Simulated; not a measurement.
**V_Li (site 2) (−1) in a 64-atom cell of Li3VO4 (Pmn2_1)**

One charge state (−1) of a vacancy in Li3VO4 (Pmn2_1), run in a cell of 64 host atoms with 1 Li taken out.

Main program and level: unnamed code; plane-wave PAW DFT, PBEsol and r2SCAN; relaxation and single points of a defect supercell at fixed charge in a uniform background.

## Step 1: The structure

The cell holds 63 atoms: 23 Li, 8 V and 32 O. Its edges and angles: a = 9.648 Å, b = 9.648 Å, c = 9.648 Å, α = 98.7°, β = 111.7°, γ = 118.7°. It derives from Li3VO4 (space group Pmn2_1). Nearest the centre at fractional (0.089, 0.255, 0.333): O62 at 1.97 Å, O32 at 1.98 Å, O40 at 1.98 Å, O54 at 1.99 Å, O53 at 2.95 Å, V29 at 3.02 Å, Li5 at 3.04 Å, Li10 at 3.04 Å. The cell carries charge −1.

Screening for the image-charge correction: ε∞ = (3.25, 3.13, 3.33), ε0 = (6.65, 6.29, 7.70), from a response run on this crystal (DFPT, PBEsol) at that run's own cell.

The cell's shortest repeat is 9.6 Å.

## Step 2: Relaxing the atoms, PBEsol

Random displacements of about 0.05 Å break the site symmetry at the start, so that the relaxation can reach a distorted minimum if there is one. Forces are taken at one point at (¼, ¼, ¼). The cell holds 1 electron more than the neutral one, with a uniform background that keeps it neutral on the whole.

Input file qm1.relax/input.yaml:

```yaml
crystal:
  lattice:
    - [-6.28601216, 5.41796067, 4.92165736]
    - [6.28601216, -5.41796067, 4.92165736]
    - [6.28601216, 5.41796067, -4.92165736]
  atoms:
    - { symbol: Li, position: [0.33914451, 0.12883353, 0.45779915] }
    - { symbol: Li, position: [0.33914451, 0.62883353, 0.95779915] }
    - { symbol: Li, position: [0.83914451, 0.12883353, 0.95779915] }
    - { symbol: Li, position: [0.83914451, 0.62883353, 0.45779915] }
    - { symbol: Li, position: [0.42103438, 0.38134536, 0.29220085] }
    - { symbol: Li, position: [0.42103438, 0.88134536, 0.79220085] }
    - { symbol: Li, position: [0.92103438, 0.38134536, 0.79220085] }
    - { symbol: Li, position: [0.92103438, 0.88134536, 0.29220085] }
    - { symbol: Li, position: [0.42103438, 0.12883353, 0.03968902] }
    - { symbol: Li, position: [0.42103438, 0.62883353, 0.53968902] }
    - { symbol: Li, position: [0.92103438, 0.12883353, 0.53968902] }
    - { symbol: Li, position: [0.92103438, 0.62883353, 0.03968902] }
    - { symbol: Li, position: [0.33914451, 0.38134536, 0.71031098] }
    - { symbol: Li, position: [0.33914451, 0.88134536, 0.21031098] }
    - { symbol: Li, position: [0.83914451, 0.38134536, 0.21031098] }
    - { symbol: Li, position: [0.83914451, 0.88134536, 0.71031098] }
    - { symbol: Li, position: [0.08861835, 0.75533765, 0.83328069] }
    - { symbol: Li, position: [0.58861835, 0.25533765, 0.83328069] }
    - { symbol: Li, position: [0.58861835, 0.75533765, 0.33328069] }
    - { symbol: Li, position: [0.17205696, 0.25533765, 0.91671931] }
    - { symbol: Li, position: [0.17205696, 0.75533765, 0.41671931] }
    - { symbol: Li, position: [0.67205696, 0.25533765, 0.41671931] }
    - { symbol: Li, position: [0.67205696, 0.75533765, 0.91671931] }
    - { symbol: V, position: [0.08546854, 0.00052658, 0.08494196] }
    - { symbol: V, position: [0.08546854, 0.50052658, 0.58494196] }
    - { symbol: V, position: [0.58546854, 0.00052658, 0.58494196] }
    - { symbol: V, position: [0.58546854, 0.50052658, 0.08494196] }
    - { symbol: V, position: [0.16558462, 0.00052658, 0.66505804] }
    - { symbol: V, position: [0.16558462, 0.50052658, 0.16505804] }
    - { symbol: V, position: [0.66558462, 0.00052658, 0.16505804] }
    - { symbol: V, position: [0.66558462, 0.50052658, 0.66505804] }
    - { symbol: O, position: [0.21519257, 0.1676592, 0.27234663] }
    - { symbol: O, position: [0.21519257, 0.6676592, 0.77234663] }
    - { symbol: O, position: [0.71519257, 0.1676592, 0.77234663] }
    - { symbol: O, position: [0.71519257, 0.6676592, 0.27234663] }
    - { symbol: O, position: [0.41314872, 0.32682811, 0.08632061] }
    - { symbol: O, position: [0.41314872, 0.82682811, 0.58632061] }
    - { symbol: O, position: [0.91314872, 0.32682811, 0.58632061] }
    - { symbol: O, position: [0.91314872, 0.82682811, 0.08632061] }
    - { symbol: O, position: [0.21519257, 0.44284594, 0.54753337] }
    - { symbol: O, position: [0.21519257, 0.94284594, 0.04753337] }
    - { symbol: O, position: [0.71519257, 0.44284594, 0.04753337] }
    - { symbol: O, position: [0.71519257, 0.94284594, 0.54753337] }
    - { symbol: O, position: [0.14531257, 0.44284594, 0.97765337] }
    - { symbol: O, position: [0.14531257, 0.94284594, 0.47765337] }
    - { symbol: O, position: [0.64531257, 0.44284594, 0.47765337] }
    - { symbol: O, position: [0.64531257, 0.94284594, 0.97765337] }
    - { symbol: O, position: [0.14531257, 0.1676592, 0.70246663] }
    - { symbol: O, position: [0.14531257, 0.6676592, 0.20246663] }
    - { symbol: O, position: [0.64531257, 0.1676592, 0.20246663] }
    - { symbol: O, position: [0.64531257, 0.6676592, 0.70246663] }
    - { symbol: O, position: [0.37002561, 0.05452162, 0.81550399] }
    - { symbol: O, position: [0.37002561, 0.55452162, 0.31550399] }
    - { symbol: O, position: [0.87002561, 0.05452162, 0.31550399] }
    - { symbol: O, position: [0.87002561, 0.55452162, 0.81550399] }
    - { symbol: O, position: [0.48901763, 0.05452162, 0.43449601] }
    - { symbol: O, position: [0.48901763, 0.55452162, 0.93449601] }
    - { symbol: O, position: [0.98901763, 0.05452162, 0.93449601] }
    - { symbol: O, position: [0.98901763, 0.55452162, 0.43449601] }
    - { symbol: O, position: [0.49050749, 0.32682811, 0.66367939] }
    - { symbol: O, position: [0.49050749, 0.82682811, 0.16367939] }
    - { symbol: O, position: [0.99050749, 0.32682811, 0.16367939] }
    - { symbol: O, position: [0.99050749, 0.82682811, 0.66367939] }
  host:
    repeats: [1, 1, 1]
    atoms:
      - { symbol: Li, position: [0.33914451, 0.12883353, 0.45779915] }
      - { symbol: Li, position: [0.33914451, 0.62883353, 0.95779915] }
      # ... 62 more atoms of the perfect host
total_charge: -1
basis:
  ecutwfc: 420
  xc_grid: 2
hamiltonian:
  xc: pbesol
kpoints:
  mp_grid: { grid: [1, 1, 1], shift: [0.25, 0.25, 0.25] }
scf:
  occupations: { method: fixed }
  max_iter: 100
output:
  forces: true
  charged_corrections:
    epsilon: [3.25, 3.13, 3.33]
    static_epsilon: [6.65, 6.29, 7.7]
    defect_position: [0.088618, 0.255338, 0.333281]
relax:
  f_tol: 0.02
  max_steps: 80
  random_displacement: { amplitude: 0.05, seed: 4859 }
checkpoint:
  write: "../qm1.relax.run"
  compress: false
  write_wavefunctions: true
  write_every: 100000
```

Started as:

```sh
dft run input.yaml --threads 4 --pin off --max-ram 7536MiB --backend cpu --events-out ev --progress --plain --runs-dir out
```

Numbers of over 12 decimals in the logs are rounded to 6 here.

Output:

```text
[... repeated set-up lines and file paths are left out, and long positions are rounded to six places ...]
Engine: dft, aarch64-unknown-linux-gnu
Pseudopotentials: kind: paw
Pseudopotential: Li, paw, valence charge 3, recommended cutoff 420 eV (normal), Li.paw
Pseudopotential: V, paw, valence charge 13, recommended cutoff 420 eV (normal), V.paw
Pseudopotential: O, paw, valence charge 6, recommended cutoff 420 eV (normal), O.paw
Functional definition: PBEsol
  exchange = pbesol_x
  correlation = pbesol_c
Crystal: 63 atoms, lattice volume = 670.475 Å³
Basis set: ecut = 420 eV, 13091 PW (Γ), exchange–correlation on 144×144×144 points (8 copies of the dense FFT grid, shifted against one another)
Bands: 246, of which v1, the nominal top of the filled ones, is band 183 counted from 1 (182 counted from 0)
Symmetry: 1 space group operations
k-points: 1
Non-local potential: Li, projectors of the file, l = 0: 3, l = 1: 2, l = 2: 1
Non-local potential: V, projectors of the file, l = 0: 3, l = 1: 2, l = 2: 3, l = 3: 1
Non-local potential: O, projectors of the file, l = 0: 2, l = 1: 2, l = 2: 1
PAW form: soft (Blöchl's): semilocal exchange-correlation on the pseudo side does not see the compensation charge
PAW frozen core: V, regenerated for the run's functional, and the local potential with it (the file was generated under x = pbe(κ = 0.804, μ = 0.219515), c = pbe(β = 0.066725))
PAW frozen core: O, regenerated for the run's functional, and the local potential with it (the file was generated under x = pbe(κ = 0.804, μ = 0.219515), c = pbe(β = 0.066725))
PAW one-centre angular grid: Li, 110 points (default); XC on 64 Gauss nodes
PAW one-centre angular grid: V, 590 points (default); XC on 64 Gauss nodes
PAW one-centre angular grid: O, 110 points (default); XC on 64 Gauss nodes
Initial density: superposition of atomic densities (neutral atoms scaled as one to the charged cell's electrons: chi_scale 0, normalization atom), corrected by the library's trained network
Initial wavefunctions: pseudopotential atomic-orbital guess
Functional: x = pbesol(κ = 0.804, μ = 0.123457), c = pbesol(β = 0.046)
SCF iter   1: F=—  HF=-45760.655065 eV  |F-HF|=—  |Δ(HF+E_count)|=         —  Δρ=1.62e-2  dr2=1.49e0  ethr=1.77e-3  ⟨swp⟩=4.0  Hψ=641  notcnv=0  defer=51
preconditioner: auto → Resta (q_TF=auto, 2.466 Å⁻¹)  ε∞=4.8  [insulator: Δε(μ)=3.480 eV  Ē_g=11.766 eV  n_scr=170 (ndim 8)  ℏωp=22.9 eV  f_vac=0.050  ε∞_Penn≈4.8]
SCF iter   2: F=—  HF=-45760.219192 eV  |F-HF|=—  |Δ(HF+E_count)|=   4.36e-1  Δρ=4.21e-3  dr2=1.16e-1  ethr=4.06e-4  ⟨swp⟩=2.0  Hψ=360  notcnv=0  defer=53
SCF iter   3: F=—  HF=-45760.212608 eV  |F-HF|=—  |Δ(HF+E_count)|=   6.58e-3  Δρ=3.85e-3  dr2=1.17e-1  ethr=3.18e-5  ⟨swp⟩=2.0  Hψ=325  notcnv=0  defer=59
SCF iter   4: F=—  HF=-45760.199307 eV  |F-HF|=—  |Δ(HF+E_count)|=   1.33e-2  Δρ=1.37e-3  dr2=1.52e-2  ethr=3.18e-5  ⟨swp⟩=2.0  Hψ=293  notcnv=0  defer=60
SCF iter   5: F=—  HF=-45760.200045 eV  |F-HF|=—  |Δ(HF+E_count)|=   7.38e-4  Δρ=9.25e-4  dr2=5.96e-3  ethr=4.17e-6  ⟨swp⟩=3.0  Hψ=408  notcnv=0  defer=61
SCF iter   6: F=—  HF=-45760.199160 eV  |F-HF|=—  |Δ(HF+E_count)|=   8.85e-4  Δρ=2.47e-4  dr2=6.56e-4  ethr=1.63e-6  ⟨swp⟩=2.0  Hψ=299  notcnv=0  defer=61
SCF iter   7: F=—  HF=-45760.199374 eV  |F-HF|=—  |Δ(HF+E_count)|=   2.14e-4  Δρ=3.71e-4  dr2=1.11e-3  ethr=1.79e-7  ⟨swp⟩=2.0  Hψ=372  notcnv=0  defer=58
SCF iter   8: F=—  HF=-45760.199260 eV  |F-HF|=—  |Δ(HF+E_count)|=   1.14e-4  Δρ=7.69e-5  dr2=5.99e-5  ethr=1.79e-7  ⟨swp⟩=2.0  Hψ=329  notcnv=0  defer=61
SCF iter   9: F=—  HF=-45760.199273 eV  |F-HF|=—  |Δ(HF+E_count)|=   1.34e-5  Δρ=5.55e-5  dr2=2.43e-5  ethr=1.64e-8  ⟨swp⟩=2.0  Hψ=289  notcnv=0  defer=61
SCF iter  10: F=—  HF=-45760.199272 eV  |F-HF|=—  |Δ(HF+E_count)|=   8.66e-7  Δρ=4.10e-5  dr2=1.31e-5  ethr=2.73e-9  ⟨swp⟩=3.0  Hψ=585  notcnv=0
SCF iter  11: F=-45760.199270 eV  HF=-45760.199271 eV  |F-HF|=9.45e-7  |Δ(HF+E_count)|=   1.00e-6  Δρ=1.49e-5  dr2=1.73e-6  ethr=2.73e-9  ⟨swp⟩=3.0  Hψ=581  notcnv=0
SCF 1 converged in 11 iterations: F = -45760.199270 eV  dr2 = 1.73e-6
  greatest PAW one-centre occupation: 1.000 electrons in one spin orbital (limit 2), on the Li atom at site 4 (counted from 0), in its partial waves of l = 0
relax step   1: F+E_penalty+E_count = -45760.19927020 eV  Δ(F+E_penalty+E_count) = +0.000e0 eV  max|allowed force component| = 4.560e0 eV/Å  Δτ_max = 0.0000 Å  (11 SCF iters, dr2 threshold 1.00e-5 eV, accepted)
[... the SCF cycles and remarks between the steps are left out from here to the last step ...]
relax step   2: F+E_penalty+E_count = -45761.44702480 eV  Δ(F+E_penalty+E_count) = -1.248e0 eV  max|allowed force component| = 2.179e0 eV/Å  Δτ_max = 0.1290 Å  (7 SCF iters, dr2 threshold 1.00e-4 eV, accepted)
relax step   3: F+E_penalty+E_count = -45761.84911340 eV  Δ(F+E_penalty+E_count) = -4.021e-1 eV  max|allowed force component| = 1.226e-1 eV/Å  Δτ_max = 0.0998 Å  (7 SCF iters, dr2 threshold 1.00e-4 eV, accepted)
relax step   4: F+E_penalty+E_count = -45761.85834221 eV  Δ(F+E_penalty+E_count) = -9.229e-3 eV  max|allowed force component| = 2.588e-2 eV/Å  Δτ_max = 0.0222 Å  (8 SCF iters, dr2 threshold 9.40e-7 eV, accepted)
SCF iter   1: F=—  HF=-45761.859534 eV  |F-HF|=—  |Δ(HF+E_count)|=         —  Δρ=7.07e-4  dr2=2.01e-3  ethr=6.26e-6  ⟨swp⟩=4.0  Hψ=487  notcnv=0  defer=61
SCF iter   2: F=—  HF=-45761.859349 eV  |F-HF|=—  |Δ(HF+E_count)|=   1.85e-4  Δρ=3.77e-4  dr2=4.91e-4  ethr=5.48e-7  ⟨swp⟩=3.0  Hψ=357  notcnv=0  defer=54
SCF iter   3: F=—  HF=-45761.859310 eV  |F-HF|=—  |Δ(HF+E_count)|=   3.88e-5  Δρ=2.15e-4  dr2=2.16e-4  ethr=1.34e-7  ⟨swp⟩=2.0  Hψ=320  notcnv=0  defer=47
SCF iter   4: F=—  HF=-45761.859291 eV  |F-HF|=—  |Δ(HF+E_count)|=   1.89e-5  Δρ=1.20e-4  dr2=1.08e-4  ethr=5.90e-8  ⟨swp⟩=2.0  Hψ=339  notcnv=0  defer=47
SCF iter   5: F=—  HF=-45761.859372 eV  |F-HF|=—  |Δ(HF+E_count)|=   8.14e-5  Δρ=2.76e-5  dr2=4.85e-6  ethr=2.94e-8  ⟨swp⟩=2.0  Hψ=295  notcnv=0  defer=47
SCF iter   6: F=—  HF=-45761.859100 eV  |F-HF|=—  |Δ(HF+E_count)|=   2.73e-4  Δρ=9.53e-6  dr2=6.17e-7  ethr=1.33e-9  ⟨swp⟩=2.0  Hψ=339  notcnv=0  defer=47
SCF iter   7: F=—  HF=-45761.859100 eV  |F-HF|=—  |Δ(HF+E_count)|=   1.26e-7  Δρ=6.83e-6  dr2=3.30e-7  ethr=1.69e-10  ⟨swp⟩=2.0  Hψ=322  notcnv=0  defer=47
SCF iter   8: F=-45761.859100 eV  HF=-45761.859100 eV  |F-HF|=3.02e-8  |Δ(HF+E_count)|=   1.94e-9  Δρ=2.56e-6  dr2=5.25e-8  ethr=2.73e-11  ⟨swp⟩=2.0  Hψ=650  notcnv=0
SCF 5 converged in 8 iterations: F = -45761.859100 eV  dr2 = 5.25e-8
relax step   5: F+E_penalty+E_count = -45761.85909964 eV  Δ(F+E_penalty+E_count) = -7.574e-4 eV  max|allowed force component| = 8.682e-3 eV/Å  Δτ_max = 0.0104 Å  (8 SCF iters, accepted)
NSCF: frozen V_eff on 1 k-points
the band table was solved once a step of the walk had ended and its energy, with any forces and stress, was formed, with the checks that follow a solve (1020 applications of the Hamiltonian). They found nothing against the state; [...]
SCF converged after 8 iterations
Free energy (F): -45761.859100 eV
Harris-Foulkes:  -45761.859100 eV  (|F-HF|=3.02e-8)
Internal energy: -45761.859100 eV  (E = F + TS)
E sigma→0 (E₀):  -45761.859100 eV
Fermi energy:    3.053950 eV
--- Per-component energies (eV) ---
  E_band       = -4893.603265
  E_kinetic    = 8823.077739
  E_local      = -29367.740646  (includes V_loc(G=0)·N_el)
  E_nonlocal   = 396.064563
  E_hartree    = 11431.578919
  E_xc         = -3629.326762
  E_vxc        = -4649.872600  (∫ρ·V_xc dr)
  E_paw        = -13997.873640  (= ΣΔE_a)
  E_vpaw       = -2958.370640  (= ΣTr[D̂ρ^β])
  E_aug_tail   = 0.081409  (compensation charges beyond the density's cutoff)
  E_ewald      = -19420.047327
  E_core_change = 2.326646  (= ΣΔE_core)
  E_smearing   = -0.000000  (= −TS)
  E_closure    = -0.000000  (closes the sum)
  E_deformation_potential = -14.774284  (in the stress; not in F)
  Σ components = -45761.859100   (vs F -45761.859100, Δ=0.00e0)
--- Forces (eV/Å), atoms counted from 1 ---
  atom   1  Li    -0.00222586    -0.00047022     0.00011115
  atom   2  Li    -0.00111220    -0.00215553     0.00177045
  [... 2 atoms left out ...]
  atom   5  Li    -0.00309746    -0.00044363    -0.00027333
  [... 2 atoms left out ...]
  atom   8  Li     0.00186374     0.00020855    -0.00018679
  [... 1 atom left out ...]
  atom  10  Li     0.00358305    -0.00048698     0.00031198
  atom  11  Li    -0.00229071     0.00001427    -0.00044485
  [... 17 atoms left out ...]
  atom  29  V     -0.00016134     0.00111607    -0.00868221
  [... 2 atoms left out ...]
  atom  32  O     -0.00006975    -0.00104359    -0.00049384
  [... 7 atoms left out ...]
  atom  40  O      0.00150796    -0.00189557    -0.00005512
  [... 12 atoms left out ...]
  atom  53  O     -0.00025357     0.00268800     0.00219709
  atom  54  O     -0.00027583    -0.00675506     0.00037179
  [... 7 atoms left out ...]
  atom  62  O     -0.00028775    -0.00152722     0.00226611
  [... 1 atom left out ...]
  max |Σ_I F_I| component: 1.97e-5 eV/Å
--- Charged-cell corrections in eV (Makov–Payne, q = -1.000 e, ε = [6.650, 6.290, 7.700]) ---
  F (periodic)     = -45761.859100  (uncorrected; the corrections below are reported, never added to it)
  E_corr1          = +0.345639  (monopole, q²α_M/2ε̄L, of the cell on which ε is isotropic)
  F Makov-Payne    = -45761.513461  (F + E_corr1; no measured alignment; for a localised charge, not one spread in a band: unchecked)
  no potential alignment in this run, which stands beside a crystal: run the host's input off dft write-host-input, and read the two finished runs by dft place-levels (neither reads a slab, a wire or a sheet, whose cell leaves a vacuum)
--- Band table (eV) ---
  k-point 0: bands = ["-60.0020", "-59.9902", "-59.9404", "-59.9402", [... 238 left out ...] "13.5875", "13.6040", "13.6281", "13.6416"]
--- Relaxed structure (5 steps of the walk, 5 accepted, 0 SCFs on fresh bases) ---
  F+E_penalty+E_count = -45761.85909964 eV   max|allowed force component| = 8.682e-3 eV/Å
  atoms:
    - { symbol: Li, position: [0.338739, 0.129058, 0.458126] }
    - { symbol: Li, position: [0.337392, 0.628320, 0.954801] }
    [... 2 atoms left out ...]
    - { symbol: Li, position: [0.416077, 0.380914, 0.292662] }
    [... 2 atoms left out ...]
    - { symbol: Li, position: [0.925096, 0.885533, 0.292156] }
    [... 1 atom left out ...]
    - { symbol: Li, position: [0.416028, 0.623067, 0.534879] }
    - { symbol: Li, position: [0.925102, 0.132663, 0.539309] }
    [... 17 atoms left out ...]
    - { symbol: V, position: [0.166380, 0.503150, 0.162973] }
    [... 2 atoms left out ...]
    - { symbol: O, position: [0.228283, 0.160460, 0.268521] }
    [... 7 atoms left out ...]
    - { symbol: O, position: [0.228257, 0.459411, 0.567553] }
    [... 12 atoms left out ...]
    - { symbol: O, position: [0.371627, 0.556769, 0.314601] }
    - { symbol: O, position: [0.851326, 0.034661, 0.316407] }
    [... 7 atoms left out ...]
    - { symbol: O, position: [0.986643, 0.333090, 0.153299] }
    [... 1 atom left out ...]
```

It took 42 s on 4 threads of Arm Neoverse V1, shared host; peak memory 1.3 GiB; 2.6 min of CPU time.

Relaxation path:

```tsv
step	energy less that of the first step (eV)	largest force component (eV/Å)
1	0.0000	4.5599
2	-1.2478	2.1795
3	-1.6498	0.1226
4	-1.6591	0.0259
5	-1.6598	0.0087
```

The atoms that moved most (Å, from the sites as typed, ahead of the random displacement, the mean shift of all atoms taken out):

```tsv
atom	dx	dy	dz	length
O54	0.000	0.005	-0.195	0.195
O32	-0.150	0.083	0.047	0.178
O40	0.150	0.083	0.047	0.177
O62	0.000	-0.118	0.062	0.133
O61	0.000	-0.066	-0.044	0.080
O41	-0.069	-0.030	-0.005	0.075
O33	0.069	-0.030	-0.005	0.075
Li19	0.000	-0.035	0.040	0.054
```

The largest force component ends at 0.0087 eV/Å, within the tolerance of 0.02 eV/Å. The energy fell by 1.66 eV, counted from the randomly displaced start.

The atoms nearest to the centre after the run:

```tsv
atom	distance (Å)
O62	2.094
O40	2.159
O32	2.163
O54	2.178
O53	2.975
Li10	2.996
Li5	2.998
Li11	3.013
Li8	3.015
V29	3.059
```

(Part 1 of 2 ends here.)

[Logs are printed without paths, hosts, clocks, repeated set-up lines and the standing remarks that a program may print on its own settings, such as how far it seeks lower states.]

[Hosts, paths, dates, database ids (printed as entryN), source tags and the programs' standing remarks are cut or masked in the printed files.]

[A defect's name tells the site on which it was built; relaxed atoms can leave that site.]

[For some hosts the program warned that the k-mesh of the response run may be too coarse for force constants and the static dielectric constant; such warnings are not shown here.]
